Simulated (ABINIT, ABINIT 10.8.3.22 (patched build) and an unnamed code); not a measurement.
# Excitons of NaCl (Fm-3m): kernels and approximations

Aim: the absorption spectrum of NaCl (Fm-3m) with electron-hole interaction, and what each part of the kernel does.

Calculated with ABINIT 10.8.3.22 (patched build) and the unnamed code; PBE and many-body steps on it, plane waves.

The database entry behind the starting cell differs from later determinations by our own check (an axis about 0.4 % short against later determinations), so it need not match the best structure at ambient conditions.

### Step 1. Set-up

It takes space group Fm-3m (No. 225, cubic). The conventional cell has a = 5.620 Å, b = 5.620 Å, c = 5.620 Å, α = 90.00°, β = 90.00°, γ = 90.00°. Nearest to Na lie 6 Cl at 2.81 Å. Nearest to Cl lie 6 Na at 2.81 Å. Farther neighbours and most contacts between anions are not listed.

The cell and positions come from the Crystallography Open Database and are kept as given unless a step says otherwise.

### Step 2. Empty states on the mesh, 4×4×4 mesh, 33 bands

This step: ABINIT 10.8.3.22 (patched build); DFT, PBE, plane waves, norm-conserving pseudopotentials.

The sums over transitions need many empty states on a uniform mesh; this step solves for them.

Input file run.abi:

```
acell 3*1.0 Angstrom
rprim 
  0.000000000000 2.810000000000 2.810000000000
  2.810000000000 0.000000000000 2.810000000000
  2.810000000000 2.810000000000 0.000000000000
ntypat 2
znucl 11 17
natom 2
typat 1 2
xred 
  0.000000000000 0.000000000000 0.000000000000
  0.500000000000 0.500000000000 0.500000000000
pp_dirpath "pseudos"
pseudos "Na.upf, Cl.upf"
ecut 38
ngkpt 4 4 4
nshiftk 1
shiftk 0 0 0
kptopt 1
chksymbreak 0
iscf -2
irdden 1
istwfk *1
nband 33
nbdbuf 4
tolwfr 1e-09
nstep 60
prtvol 0
indata_prefix "in"
outdata_prefix "out"
tmpdata_prefix "tmp"
```

Command:

```
$ abinit run.abi > log
```

Numbers of over 12 decimals in the logs are rounded to 6 here.

The program printed:

```text
.Version 10.8.3.22 of ABINIT. v10.8.2 released Aug 2026.

 Symmetries : space group Fm -3 m (#225); Bravais cF (face-center cubic)
[... echo of the input left out ...]
== DATASET  1 ==================================================================
-   mpi_nproc: 1, omp_nthreads: -1 (-1 if OMP is not activated)

--- !DatasetInfo
iteration_state: {dtset: 1, }
dimensions: {natom: 2, nkpt: 8, mband: 33, nsppol: 1, nspinor: 1, nspden: 1, mpw: 3383, }
cutoff_energies: {ecut:  38.0, pawecutdg:  -1.0, }
[...]
0.61328    0.61328    0.86349    0.92179    0.92179    0.92179    0.99486    0.99486
   0.99486    1.06047    1.06047    1.24826    1.24826    1.24826    1.32802    1.32802
   1.36139
 prteigrs : prtvol=0 or 1, do not print more k-points.

== END DATASET(S) ==============================================================
================================================================================

 -outvars: echo values of variables after computation  --------
            nband          33
             nkpt           8
          spgroup         225
 [... the other variables as echoed above ...]

 Calculation completed.
```

Elapsed: 23 s, on 1 MPI rank of Arm Neoverse N1, shared host; peak memory 0.07 GiB.

This step gave:

| Property | Result |
| --- | --- |
| gap | 5.150 eV |
| k of the valence top | 0, 0, 0 |
| k of the conduction bottom | 0, 0, 0 |
| least direct gap | 5.150 eV |
| k points computed | 8 |
| lowest point of the top converged band, above the valence top | 31.76 eV |

On this mesh the gap is 5.150 eV.

The density comes from a self-consistent run that is not shown.

### Step 3. Screening, 4×4×4 mesh, 29 bands, screening to 98 eV

The RPA dielectric matrix is built and inverted for each q.

This step: RPA screening on PBE, plane waves, norm-conserving pseudopotentials.

Edit run.abi of step 2 so:

```diff
@@ -20,10 +20,11 @@
 chksymbreak 0
-iscf -2
-irdden 1
 istwfk *1
-nband 33
-nbdbuf 4
-tolwfr 1e-09
-nstep 60
-prtvol 0
+occopt 1
+irdwfk 1
+optdriver 3
+nband 29
+ecuteps 3.6
+inclvkb 2
+awtr 1
+symchi 1
 indata_prefix "in"
```

Command:

```
$ abinit run.abi > log
```

The program printed:

```text
.Version 10.8.3.22 of ABINIT. v10.8.2 released Aug 2026.

 Symmetries : space group Fm -3 m (#225); Bravais cF (face-center cubic)
[... echo of the input left out ...]
== DATASET  1 ==================================================================
-   mpi_nproc: 1, omp_nthreads: -1 (-1 if OMP is not activated)

--- !DatasetInfo
iteration_state: {dtset: 1, }
dimensions: {natom: 2, nkpt: 8, mband: 29, nsppol: 1, nspinor: 1, nspden: 1, mpw: 3383, }
cutoff_energies: {ecut:  38.0, pawecutdg:  -1.0, }
[...]
--------------------------------------------------------------------------------
[... chi0 elements left out ...]
 For q-point:  0.000010 0.000020 0.000030
  dielectric constant =   2.3510
  dielectric constant without local fields =   2.7674

  Average fulfillment of the sum rule on Im[epsilon] for q-point    1 :     28.95  [%]
[... wings left out ...]
  q-point number  2        q = ( 0.250000, 0.000000, 0.000000) [r.l.u.]
--------------------------------------------------------------------------------
[... chi0 elements left out ...]
  Average fulfillment of the sum rule on Im[epsilon] for q-point    2 :     44.33  [%]

 [... 6 further q-points ...]
```

Wall time 19 s (1 MPI rank); peak memory 0.19 GiB.

This step gave:

| Quantity | Value |
| --- | --- |
| ε∞ with local fields, on this mesh, along the program's q direction | 2.351 |
| the same without local fields | 2.767 |
| plasma frequency | 22.30 eV |
| plane waves in the screening matrix | 113 |

Local fields lower ε∞ by 15 %. On a Γ-centred mesh this coarse the value itself is usually too large, while a short band sum pulls it down.

### Step 4. Self-energy, 4×4×4 mesh, 29 bands, screening to 98 eV

The self-energy is evaluated for the states that the input lists, and the levels follow from it, in one-shot runs by the linearised quasiparticle equation.

This step: G0W0 on PBE, plane waves, norm-conserving pseudopotentials.

Edit run.abi of step 3 so:

```diff
@@ -23,8 +23,15 @@
 irdwfk 1
-optdriver 3
+optdriver 4
 nband 29
+gwcalctyp 0
+ecutsigx 38
+symsigma 1
+nkptgw 1
+kptgw 
+  0.0000000000 0.0000000000 0.0000000000
+bdgw 
+  6 12
 ecuteps 3.6
-inclvkb 2
-awtr 1
-symchi 1
+irdscr 1
+ppmodel 1
 indata_prefix "in"
```

Command:

```
$ abinit run.abi > log
```

The program printed:

```text
.Version 10.8.3.22 of ABINIT. v10.8.2 released Aug 2026.

 Symmetries : space group Fm -3 m (#225); Bravais cF (face-center cubic)
[... echo of the input left out ...]
== DATASET  1 ==================================================================
-   mpi_nproc: 1, omp_nthreads: -1 (-1 if OMP is not activated)

--- !DatasetInfo
iteration_state: {dtset: 1, }
dimensions: {natom: 2, nkpt: 8, mband: 29, nsppol: 1, nspinor: 1, nspden: 1, mpw: 3383, }
cutoff_energies: {ecut:  38.0, pawecutdg:  -1.0, }
[...]
10  10.523  -8.376  -3.599  -2.641   0.863  -0.159  -6.532   1.844  12.367
       11  10.523  -8.376  -3.599  -2.641   0.863  -0.159  -6.532   1.844  12.367
       12  10.523  -8.376  -3.599  -2.641   0.863  -0.159  -6.532   1.844  12.367

== END DATASET(S) ==============================================================
================================================================================

 -outvars: echo values of variables after computation  --------
           etotal      0.0000000000E+00
            nband          29
             nkpt           8
          spgroup         225
 [... the other variables as echoed above ...]

 Calculation completed.
```

It took 6.2 s on 1 MPI rank; peak memory 0.23 GiB.

Numbers from this step:

- G0W0 gap on the points computed: 7.918 eV
- starting gap on the mesh: 5.150 eV
- k of the valence top: 0, 0, 0
- k of the conduction bottom: 0, 0, 0
- least direct G0W0 gap on the computed points: 7.918 eV

The gap on the mesh goes from 5.15 eV to 7.92 eV, a correction of +2.77 eV.

The gap opens by 2.768 eV; the next steps shift the empty bands rigidly by 2.768 eV.

### Step 5. Excitons

Light makes an electron and a hole together. The Bethe-Salpeter equation adds their screened attraction and their exchange, in a window of bands around the gap.

This step: Bethe-Salpeter equation on PBE with a scissors shift, plane waves, norm-conserving pseudopotentials.

Edit run.abi of step 4 so:

```diff
@@ -23,15 +23,17 @@
 irdwfk 1
-optdriver 4
-nband 29
-gwcalctyp 0
-ecutsigx 38
-symsigma 1
-nkptgw 1
-kptgw 
-  0.0000000000 0.0000000000 0.0000000000
-bdgw 
-  6 12
+optdriver 99
+bs_calctype 1
+mbpt_sciss 2.768 eV
+bs_loband 6
+nband 11
+bs_exchange_term 1
+bs_coulomb_term 11
+bs_coupling 0
+bs_algorithm 1
+bs_freq_mesh 0 14 0.1 eV
+zcut 0.15 eV
 ecuteps 3.6
+ecutwfn 19
+inclvkb 2
 irdscr 1
-ppmodel 1
 indata_prefix "in"
```

Command:

```
$ abinit run.abi > log
```

The program printed:

```text
.Version 10.8.3.22 of ABINIT. v10.8.2 released Aug 2026.

 Symmetries : space group Fm -3 m (#225); Bravais cF (face-center cubic)
[... echo of the input left out ...]
== DATASET  1 ==================================================================
-   mpi_nproc: 1, omp_nthreads: -1 (-1 if OMP is not activated)

--- !DatasetInfo
iteration_state: {dtset: 1, }
dimensions: {natom: 2, nkpt: 8, mband: 11, nsppol: 1, nspinor: 1, nspden: 1, mpw: 1243, }
cutoff_energies: {ecut:  19.0, pawecutdg:  -1.0, }
electrons: {nelect:   1.60000000E+01, charge:   0.00000000E+00, occopt:   1.00000000E+00, tsmear:   1.00000000E-02, }

 Exciton: Calculation of dielectric properties by solving the Bethe-Salpeter equation
 in frequency domain and reciprocal space on a transitions basis set.
 Based on a program developed by L. Reining, V. Olevano, F. Sottile,
 S. Albrecht, and G. Onida. Incorporated in ABINIT by M. Giantomassi.

.Using double precision arithmetic ; gwpc =  8

[... cell and pseudopotentials left out ...]
--------------------------------------------------------------------------------

 ==== K-mesh for the wavefunctions ====
 Number of points in the irreducible wedge :     8
[... list of points left out ...]
 Together with 48 symmetry operations and time-reversal symmetry
 yields    64 points in the full Brillouin Zone.

 ==== Q-mesh for the screening function ====
 Number of points in the irreducible wedge :     8
[... list of points left out ...]
 Together with 48 symmetry operations and time-reversal symmetry
 yields    64 points in the full Brillouin Zone.

 vcoul_init : cutoff-mode = AUXILIARY_FUNCTION
 q-points for optical limit:   1
     1)      0.000010    0.000020    0.000030
 setmesh: FFT mesh size selected  =    24x   24x   24
          total number of points  =        13824

 ==== Fundamental parameters for the solution of the Bethe-Salpeter equation: ====
 Algorithm: Direct diagonalization.
 Dimension of the v, W matrices,  npweps  = 113
 Cutoff for the wavefunctions,    npwwfn  = 1243
 Number of k-points in the IBZ,   nkibz   = 8
 Highest empty band included,     nband   = 11
 === Spin UP ===
 Number of resonant transitions          576
 Lowest occupied state                   6
 Highest occupied state                  8
 Lowest unoccupied state                 9
 Highest unoccupied state                11
 Minimum frequency [eV]           Emin    =   0.00
 Maximum frequency [eV]           Emax    =  14.00
 Frequency step [eV]              dE      =   0.10
 Lorentzian broadening [eV]       eta     =   0.15
 RPA L0 with KS energies and KS wavefunctions
 Scissors operator energy [eV] =          2.77
 Local fields effects (v term) included
 Excitonic effects (W term) included
 Full W_GG' included
 W is read from an external SCR file
 Resonant-only calculation (Hermitian case)

 Calculating epsilon_Macro(q-->0,w), along the following directions:
 q = (  0.975876  0.000000  0.000000) [r.l.u.]
 q = (  0.000000  0.975876  0.000000) [r.l.u.]
 q = (  0.000000  0.000000  0.975876) [r.l.u.]
 q = (  0.000000  0.845134  0.845134) [r.l.u.]
 q = (  0.845134  0.000000  0.845134) [r.l.u.]
 q = (  0.845134  0.845134  0.000000) [r.l.u.]
 Number of electrons calculated from density =   15.9693; Expected =   16.0000
 average of density, n =  0.053326
 r_s =    1.6481
 omega_plasma =   22.2754 [eV]

. Writing resonant excitonic Hamiltonian on file out_BSR; file size=   0.00 [Gb].
 Direct diagonalization of the resonant excitonic Hamiltonian, Matrix size= 576
. Using LAPACK sequential version.
 Excitonic eigenvalues in eV up to n=   32
   6.60243   6.60589   6.60696   7.84226   7.86198   7.86756   8.26739   8.27136
   8.27199   8.28430   8.28898   8.35002   8.35689   8.35947   8.37860   8.38018
   8.39000   8.39131   8.39255   8.91771   8.92154   8.92223   8.97381   8.97562
   8.98565   9.02089   9.03367   9.03709   9.04942   9.05028   9.05224   9.07552

 First excitonic eigenvalue=    6.60 [eV]
 Last  excitonic eigenvalue=   14.98 [eV]

 GW  direct gap       7.92  0.00 [eV]
 EXC direct gap       6.60  0.00 [eV]
 EXC binding energy   1.32  0.00 [eV]

 Excitonic eigenvalues up to the GW energy gap [eV]
  1 (  6.60  0.00)
  2 (  6.61  0.00)
  3 (  6.61  0.00)
  4 (  7.84  0.00)
  5 (  7.86  0.00)
  6 (  7.87  0.00)

 Macroscopic dielectric function:
 omega [eV] <KS_RPA_nlf>  <GW_RPA_nlf>  <BSE>
   0.0000   2.3027   0.0000   1.9880   0.0000   2.1987   0.0000
   0.1000   2.3029   0.0006   1.9881   0.0002   2.1988   0.0004
   0.2000   2.3034   0.0011   1.9883   0.0005   2.1993   0.0009
   0.3000   2.3044   0.0017   1.9887   0.0007   2.2000   0.0013
   0.4000   2.3057   0.0022   1.9892   0.0009   2.2011   0.0018
   0.5000   2.3073   0.0028   1.9899   0.0011   2.2024   0.0023
   0.6000   2.3094   0.0034   1.9907   0.0014   2.2041   0.0027
   0.7000   2.3118   0.0039   1.9917   0.0016   2.2060   0.0032
   0.8000   2.3146   0.0045   1.9929   0.0018   2.2083   0.0036
   0.9000   2.3179   0.0051   1.9942   0.0021   2.2109   0.0041

 Writing KS-RPA macroscopic dielectric function without local fields to file: out_RPA_NLF_MDF
 Writing GW-RPA macroscopic dielectric function without local fields to file: out_GW_NLF_MDF
 Writing EXC Macroscopic dielectric function to file: out_EXC_MDF

== END DATASET(S) ==============================================================
================================================================================

 -outvars: echo values of variables after computation  --------
           etotal      0.0000000000E+00
            nband          11
             nkpt           8
          spgroup         225
 [... the other variables as echoed above ...]

 Calculation completed.
```

The job ended after 50 s (1 MPI rank; peak memory 0.09 GiB).

This step gave:

```yaml
direct_gap_of_the_transition_levels: 7.918 eV
transitions_in_the_window: 576
first_strong_exciton_over_a_fiftieth_of_the_strongest_listed: 6.602 eV
lowest_state: 6.602 eV
binding_of_the_lowest_state_below_the_direct_gap: 1.316 eV
coulomb_term_of_one_mesh_cell: 1.228 eV
```

The binding is 1.1 times the screened Coulomb term of one mesh cell (1.23 eV), so it is not shown settled.

The lowest state lies at 6.602 eV, 1.316 eV under the direct gap.

Lines within 3 meV are set at the lowest of them, and the highest group, which the list may cut short, is left out. Lines of the exciton spectrum (strongest = 100):

```tsv
position (eV)	lines merged	oscillator strength, relative
6.602	1	52
6.606	2	98
7.842	1	100
7.862	1	94
7.868	1	93
8.267	1	0.0
8.271	2	0.0
8.284	1	0.0
8.289	1	0.0
8.350	1	0.0
8.357	2	0.0
```

The ε₂ has structure finer than the step of the table below, so its rows give means over 0.25 eV, whole bins alone (the curve runs from 0 to 13.9 eV). Peaks (eV: height): BSE 6.600: 4.13, 7.900: 7.20, 10.000: 4.44, 12.700: 5.37; no electron-hole interaction 9.500: 3.57, 10.300: 3.52, 11.400: 9.32, 12.800: 4.59, 13.700: 5.93; Kohn-Sham, no shift 6.800: 3.54, 7.500: 3.60, 8.600: 9.29, 10.100: 4.76, 10.900: 5.91.

Mean over the three Cartesian directions of q; broadening 0.15 eV; transition window only. Limits: finite bands, cutoff and mesh; coarse k mesh; exciton not shown settled in the k mesh. Table of ε₂ by photon energy; means over each step:

```tsv
photon energy (eV)	BSE	no electron-hole interaction	Kohn-Sham, no shift
0.25	0.00112	5.9e-4	0.00140
0.50	0.00226	0.00113	0.00280
0.75	0.00342	0.00173	0.00424
1.00	0.00463	0.00232	0.00574
1.25	0.00588	0.00292	0.00733
1.50	0.00721	0.00354	0.00902
1.75	0.00863	0.00421	0.0108
2.00	0.0102	0.00489	0.0129
2.25	0.0119	0.00559	0.0151
2.50	0.0137	0.00634	0.0177
2.75	0.0158	0.00717	0.0206
3.00	0.0182	0.00803	0.0241
3.25	0.0210	0.00895	0.0284
3.50	0.0242	0.00998	0.0338
3.75	0.0281	0.0111	0.0410
4.00	0.0327	0.0123	0.0513
4.25	0.0386	0.0137	0.0680
4.50	0.0460	0.0152	0.101
4.75	0.0559	0.0169	0.198
5.00	0.0696	0.0189	0.621
5.25	0.0898	0.0212	0.759
5.50	0.123	0.0239	0.294
5.75	0.182	0.0272	0.213
6.00	0.321	0.0312	0.259
6.25	0.793	0.0364	0.435
6.50	2.73	0.0432	1.21
6.75	2.42	0.0531	2.95
7.00	0.857	0.0690	1.67
7.25	0.739	0.100	1.69
7.50	1.52	0.189	3.07
7.75	5.12	0.582	1.74
8.00	4.45	0.794	1.56
8.25	1.31	0.310	2.65
8.50	0.760	0.216	6.56
8.75	1.09	0.254	6.01
9.00	1.89	0.417	2.49
9.25	1.72	1.09	2.27
9.50	1.77	2.92	2.31
9.75	3.12	1.77	2.17
10.00	4.01	1.61	3.88
10.25	2.63	3.06	3.89
10.50	1.60	1.85	3.61
10.75	1.63	1.51	4.51
11.00	1.54	2.55	5.29
11.25	1.30	6.24	3.51
11.50	1.75	6.34	2.26
11.75	2.77	2.57	1.27
12.00	2.52	2.24	0.822
12.25	2.83	2.36	0.363
12.50	4.44	2.13	0.216
12.75	5.17	3.75	0.163
13.00	3.46	3.95	0.126
13.25	2.03	3.59	0.0935
13.50	1.20	4.37	0.0752
13.75	0.592	5.37	0.0627
```

### Step 6. Triplet (no exchange term)

Edit run.abi of step 5 so:

```diff
@@ -27,4 +27,4 @@
 bs_loband 6
-nband 11
-bs_exchange_term 1
+nband 10
+bs_exchange_term 0
 bs_coulomb_term 11
@@ -32,3 +32,3 @@
 bs_algorithm 1
-bs_freq_mesh 0 14 0.1 eV
+bs_freq_mesh 0 12 0.1 eV
 zcut 0.15 eV
```

Command:

```
$ abinit run.abi > log
```

The program printed:

```text
.Version 10.8.3.22 of ABINIT. v10.8.2 released Aug 2026.

 Symmetries : space group Fm -3 m (#225); Bravais cF (face-center cubic)
[... echo of the input left out ...]
== DATASET  1 ==================================================================
-   mpi_nproc: 1, omp_nthreads: -1 (-1 if OMP is not activated)

--- !DatasetInfo
iteration_state: {dtset: 1, }
dimensions: {natom: 2, nkpt: 8, mband: 10, nsppol: 1, nspinor: 1, nspden: 1, mpw: 1243, }
cutoff_energies: {ecut:  19.0, pawecutdg:  -1.0, }
electrons: {nelect:   1.60000000E+01, charge:   0.00000000E+00, occopt:   1.00000000E+00, tsmear:   1.00000000E-02, }

 Exciton: Calculation of dielectric properties by solving the Bethe-Salpeter equation
 in frequency domain and reciprocal space on a transitions basis set.
 Based on a program developed by L. Reining, V. Olevano, F. Sottile,
 S. Albrecht, and G. Onida. Incorporated in ABINIT by M. Giantomassi.

.Using double precision arithmetic ; gwpc =  8

[... cell and pseudopotentials left out ...]
--------------------------------------------------------------------------------

 ==== K-mesh for the wavefunctions ====
 Number of points in the irreducible wedge :     8
[... list of points left out ...]
 Together with 48 symmetry operations and time-reversal symmetry
 yields    64 points in the full Brillouin Zone.

 ==== Q-mesh for the screening function ====
 Number of points in the irreducible wedge :     8
[... list of points left out ...]
 Together with 48 symmetry operations and time-reversal symmetry
 yields    64 points in the full Brillouin Zone.

 vcoul_init : cutoff-mode = AUXILIARY_FUNCTION
 q-points for optical limit:   1
     1)      0.000010    0.000020    0.000030
 setmesh: FFT mesh size selected  =    24x   24x   24
[...]
average of density, n =  0.053326
 r_s =    1.6481
 omega_plasma =   22.2754 [eV]

. Writing resonant excitonic Hamiltonian on file out_BSR; file size=   0.00 [Gb].
 Direct diagonalization of the resonant excitonic Hamiltonian, Matrix size= 384
. Using LAPACK sequential version.
 Excitonic eigenvalues in eV up to n=   32
   6.55892   6.56255   6.56348   7.76909   7.78776   7.79261   8.26711   8.26845
   8.27619   8.28021   8.28283   8.34757   8.35670   8.35867   8.37890   8.37966
   8.38290   8.38455   8.38686   8.89478   8.90043   8.90162   8.96219   8.96449
   8.97175   9.02588   9.03928   9.04238   9.05347   9.05531   9.05643   9.07084

 First excitonic eigenvalue=    6.56 [eV]
 Last  excitonic eigenvalue=   14.27 [eV]

 GW  direct gap       7.92  0.00 [eV]
 EXC direct gap       6.56  0.00 [eV]
 EXC binding energy   1.36  0.00 [eV]

 Excitonic eigenvalues up to the GW energy gap [eV]
  1 (  6.56  0.00)
  2 (  6.56  0.00)
  3 (  6.56  0.00)
  4 (  7.77  0.00)
  5 (  7.79  0.00)
  6 (  7.79  0.00)

 Macroscopic dielectric function:
 omega [eV] <KS_RPA_nlf>  <GW_RPA_nlf>  <BSE>
   0.0000   2.0600   0.0000   1.7943   0.0000   2.0141   0.0000
   0.1000   2.0602   0.0005   1.7943   0.0002   2.0142   0.0004
   0.2000   2.0607   0.0010   1.7945   0.0004   2.0147   0.0009
[...]
0.8000   2.0707   0.0040   1.7985   0.0016   2.0234   0.0035
   0.9000   2.0735   0.0046   1.7996   0.0018   2.0259   0.0040

 Writing KS-RPA macroscopic dielectric function without local fields to file: out_RPA_NLF_MDF
 Writing GW-RPA macroscopic dielectric function without local fields to file: out_GW_NLF_MDF
 Writing EXC Macroscopic dielectric function to file: out_EXC_MDF

== END DATASET(S) ==============================================================
================================================================================

 -outvars: echo values of variables after computation  --------
           etotal      0.0000000000E+00
            nband          10
             nkpt           8
          spgroup         225
 [... the other variables as echoed above ...]

 Calculation completed.
```

Elapsed: 24 s, on 1 MPI rank; peak memory 0.09 GiB.

The lowest triplet lies at 6.559 eV; without spin-orbit coupling triplets are dark, so no spectrum is read.

(Continued in part 2 of 3.)

[Paths, hosts, dates, memory and timing lines, banners, echoed tables and standing remarks are left out of the program output.]

[Logs are printed without paths, hosts, clocks, repeated set-up lines and the standing remarks that a program may print on its own settings, such as how far it seeks lower states.]

[Runs of the session that timed out or met a known fault of the program may be left out.]

[Hosts, paths, dates, database ids (printed as entryN), source tags and the programs' standing remarks are cut or masked in the printed files.]

[G0W0 gaps are taken among the corrected bands and points alone; a level outside them can change the order at an edge.]

[Where the unnamed code stands beside ABINIT at settings called matched, ABINIT's density can come from a denser mesh and the files from another edition; pairs whose starting gaps differed by over 0.03 eV were left out, so agreement reads better than it is.]
